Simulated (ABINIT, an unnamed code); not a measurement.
**ZrSe2 (P-3m1): G0W0 on several meshes in ABINIT**

How does the mesh move the gap of ZrSe2 (P-3m1)?

Method: PBE and many-body steps on it, plane waves, in ABINIT 10.8.3.

Report form: the programs' logs are mostly left out.

## Step 1: The starting structure

Symmetry: P-3m1, No. 164, trigonal system. The conventional cell has a = 3.766 Å, b = 3.766 Å, c = 6.150 Å, α = 90.00°, β = 90.00°, γ = 120.00°. Zr has 6 Se at 2.69 Å nearest. Se has 3 Zr at 2.69 Å nearest. Farther neighbours and most contacts between anions are not listed.

 The runs that relaxed it are not among those shown.

## Step 2: Empty states on the mesh, 3×3×2 mesh, 515 bands

This step: ABINIT 10.8.3; DFT, PBE, plane waves, norm-conserving pseudopotentials.

The sums over transitions need many empty states on a uniform mesh; this step solves for them.

File run.abi:

```
acell 3*1.0 Angstrom
rprim 
  3.765999999623 0.000000000087 0.000000000000
  -1.882999999887 3.261451670282 0.000000000000
  0.000000000000 0.000000000000 6.150000000000
ntypat 2
znucl 40 34
natom 3
typat 1 2 2
xred 
  -0.000000000000 -0.000000000000 0.000000000000
  0.666666666667 0.333333333333 0.741954167904
  0.333333333333 0.666666666667 0.258045832096
pp_dirpath "pseudos"
pseudos "Zr.upf, Se.upf"
ecut 39
ngkpt 3 3 2
nshiftk 1
shiftk 0 0 0
kptopt 1
chksymbreak 0
irdden 1
istwfk *1
nband 515
prtvol 0
optdriver 6
gwr_task "HDIAGO"
paral_kgb 0
occopt 1
indata_prefix "in"
outdata_prefix "out"
tmpdata_prefix "tmp"
```

Launch:

```console
> OMP_NUM_THREADS=1 mpirun -n 8 abinit run.abi > log
```

The job ended after 1.9 min (8 MPI ranks of Arm Neoverse V2, shared host; peak memory 14 GiB; 15 min of CPU time).

Numbers from this step:

```yaml
gap: 0.4718 eV
k_of_the_valence_top: 0, 0, 0
k_of_the_conduction_bottom: 0.3333, 0, 0.5
least_direct_gap: 1.017 eV
k_points_computed: 6
lowest_point_of_the_top_converged_band_above_the_valence_top: 187.6945 eV
```

On this mesh the gap is 0.472 eV.

The density comes from a self-consistent run that is not shown.

## Step 3: Screening, 3×3×2 mesh, 219 bands, screening to 176.9 eV

The RPA dielectric matrix is built and inverted for each q.

This step: RPA screening on PBE, plane waves, norm-conserving pseudopotentials.

Edit run.abi of step 2 so:

```diff
@@ -21,10 +21,11 @@
 chksymbreak 0
-irdden 1
 istwfk *1
-nband 515
-prtvol 0
-optdriver 6
-gwr_task "HDIAGO"
-paral_kgb 0
 occopt 1
+irdwfk 1
+optdriver 3
+nband 219
+ecuteps 6.5
+inclvkb 2
+awtr 1
+symchi 1
 indata_prefix "in"
```

Run time: 30 s. Hardware: 8 MPI ranks; peak memory 1.9 GiB.

This step gave:

| Quantity | Value |
| --- | --- |
| ε∞ with local fields, on this mesh, along the program's q direction | 33.17 |
| the same without local fields | 38.27 |
| plasma frequency | 28.34 eV |
| plane waves in the screening matrix | 391 |

Local fields lower ε∞ by 13 %. On a Γ-centred mesh this coarse the value itself is usually too large, while a short band sum pulls it down.

## Step 4: 3×3×2

The self-energy is evaluated for the states that the input lists, and the levels follow from it, in one-shot runs by the linearised quasiparticle equation.

This step: G0W0 on PBE, plane waves, norm-conserving pseudopotentials.

Edit run.abi of step 3 so:

```diff
@@ -24,8 +24,17 @@
 irdwfk 1
-optdriver 3
+optdriver 4
 nband 219
+gwcalctyp 0
+ecutsigx 39
+symsigma 1
+nkptgw 2
+kptgw 
+  0.0000000000 0.0000000000 0.0000000000
+  0.3333333333 0.0000000000 0.5000000000
+bdgw 
+  20 24
+  21 24
 ecuteps 6.5
-inclvkb 2
-awtr 1
-symchi 1
+irdscr 1
+ppmodel 1
 indata_prefix "in"
```

Wall time 16 s (8 MPI ranks); peak memory 1.8 GiB; 2.1 min of CPU time.

This step gave:

```
G0W0 gap on the points computed              : 1.731 eV
starting gap on the mesh                     : 0.4718 eV
k of the valence top                         : 0, 0, 0
k of the conduction bottom                   : 0.3333, 0, 0.5
Z at the valence top                         : 0.787
Z at the conduction bottom                   : 0.788
least direct G0W0 gap on the computed points : 2.526 eV
```

The gap on the mesh goes from 0.47 eV to 1.73 eV, a correction of +1.26 eV.

## Step 5: Empty states on the mesh, 6×6×4 mesh, 227 bands

This step: DFT, PBE, plane waves, norm-conserving pseudopotentials.

Edit run.abi of step 4 so:

```diff
@@ -16,3 +16,3 @@
 ecut 39
-ngkpt 3 3 2
+ngkpt 6 6 4
 nshiftk 1
@@ -21,20 +21,10 @@
 chksymbreak 0
+irdden 1
 istwfk *1
+nband 227
+prtvol 0
+optdriver 6
+gwr_task "HDIAGO"
+paral_kgb 0
 occopt 1
-irdwfk 1
-optdriver 4
-nband 219
-gwcalctyp 0
-ecutsigx 39
-symsigma 1
-nkptgw 2
-kptgw 
-  0.0000000000 0.0000000000 0.0000000000
-  0.3333333333 0.0000000000 0.5000000000
-bdgw 
-  20 24
-  21 24
-ecuteps 6.5
-irdscr 1
-ppmodel 1
 indata_prefix "in"
```

Wall time 7.1 min (8 MPI ranks); peak memory 16 GiB.

This step gave:

- gap: 0.1903 eV
- k of the valence top: 0, 0, 0
- k of the conduction bottom: 0.5, 0, 0.5
- least direct gap: 1.017 eV
- k points computed: 24
- lowest point of the top converged band, above the valence top: 98.2936 eV

On this mesh the gap is 0.190 eV.

## Step 6: Screening, 6×6×4 mesh, 219 bands, screening to 176.9 eV

This step: RPA screening on PBE, plane waves, norm-conserving pseudopotentials.

Edit run.abi of step 5 so:

```diff
@@ -21,10 +21,11 @@
 chksymbreak 0
-irdden 1
 istwfk *1
-nband 227
-prtvol 0
-optdriver 6
-gwr_task "HDIAGO"
-paral_kgb 0
 occopt 1
+irdwfk 1
+optdriver 3
+nband 219
+ecuteps 6.5
+inclvkb 2
+awtr 1
+symchi 1
 indata_prefix "in"
```

Wall time 13 min (8 MPI ranks); peak memory 5.7 GiB; 1.7 h of CPU time.

Numbers from this step:

```
ε∞ with local fields, on this mesh, along the program's q direction : 19.34
the same without local fields                                       : 21.89
plasma frequency                                                    : 28.34 eV
plane waves in the screening matrix                                 : 391
```

## Step 7: 6×6×4

This step: G0W0 on PBE, plane waves, norm-conserving pseudopotentials.

Edit run.abi of step 6 so:

```diff
@@ -24,8 +24,17 @@
 irdwfk 1
-optdriver 3
+optdriver 4
 nband 219
+gwcalctyp 0
+ecutsigx 39
+symsigma 1
+nkptgw 2
+kptgw 
+  0.0000000000 0.0000000000 0.0000000000
+  0.5000000000 0.0000000000 0.5000000000
+bdgw 
+  20 24
+  21 24
 ecuteps 6.5
-inclvkb 2
-awtr 1
-symchi 1
+irdscr 1
+ppmodel 1
 indata_prefix "in"
```

Wall time 56 s (8 MPI ranks); peak memory 5.3 GiB.

Numbers from this step:

| Item | Value |
| --- | --- |
| G0W0 gap on the points computed | 1.522 eV |
| starting gap on the mesh | 0.1903 eV |
| k of the valence top | 0, 0, 0 |
| k of the conduction bottom | 0.5, 0, 0.5 |
| Z at the valence top | 0.786 |
| Z at the conduction bottom | 0.787 |
| least direct G0W0 gap on the computed points | 2.502 eV |

Against G0W0 in ABINIT (3×3×2 mesh, 219 bands, screening to 176.9 eV, Godby-Needs plasmon pole), the gap moves by −0.209 eV.

## Step 8: Side by side

Times are wall times on 8 MPI ranks of Arm Neoverse V2, shared host, good to a factor of about two. A run's time includes the screening step that it read.

| run | mesh | bands | screening cutoff (eV) | DFT gap (eV) | gap on the mesh (eV) | direct (eV) | ε∞ used | time |
| --- | --- | --- | --- | --- | --- | --- | --- | --- |
| 3×3×2 | 3×3×2 | 219 | 176.9 | 0.472 | 1.731 | 2.526 | 33.17 | 46 s |
| 6×6×4 | 6×6×4 | 219 | 176.9 | 0.190 | 1.522 | 2.502 | 19.34 | 14 min |

## Step 9: Results

```json
{"3×3×2": "1.731 eV", "6×6×4": "1.522 eV", "known limits": "not at the basis limit; exchange with frozen shells missing; mesh may overstate the screening; no spin-orbit coupling; coarse k mesh"}
```

In words: 6×6×4: −0.209 eV against 3×3×2, −0.281 eV of it in the start. Bands and cutoff are finite, so the gap is not at the basis limit. The miss can reach some tenths of an eV and take either sign; the mesh is an error of its own. In the G0W0 runs levels were corrected at 2 k points alone, so a gap called «on the mesh» is the least over those, and an edge elsewhere would be missed. A denser mesh or path gives a starting gap of 0.19 eV: the GW mesh misses a band edge, so its gaps are not the fundamental one. The 3×3×2 mesh is coarse for this cell, which bears on the long-range parts of exchange and screening. The norm-conserving file of at least one element keeps a d shell over frozen s and p shells of the same row. Exchange with those shells is missing from the self-energy, an error of 0.3 to 0.9 eV in cases checked, whose sign depends on which edge lies on those atoms. For the PBE start: The RPA ε∞ on this mesh reaches over 25; with a narrow direct gap a coarse mesh can overstate it, and the correction is then too small. The many-body steps are scalar-relativistic: spin-orbit coupling is not in them.

[Paths, hosts, dates, memory and timing lines, banners, echoed tables and standing remarks are left out of the program output.]

[Logs are printed without paths, hosts, clocks, repeated set-up lines and the standing remarks that a program may print on its own settings, such as how far it seeks lower states.]

[Runs of the session that timed out or met a known fault of the program may be left out.]

[Hosts, paths, dates, database ids (printed as entryN), source tags and the programs' standing remarks are cut or masked in the printed files.]

[G0W0 gaps are taken among the corrected bands and points alone; a level outside them can change the order at an edge.]

[Where the unnamed code stands beside ABINIT at settings called matched, ABINIT's density can come from a denser mesh and the files from another edition; pairs whose starting gaps differed by over 0.03 eV were left out, so agreement reads better than it is.]
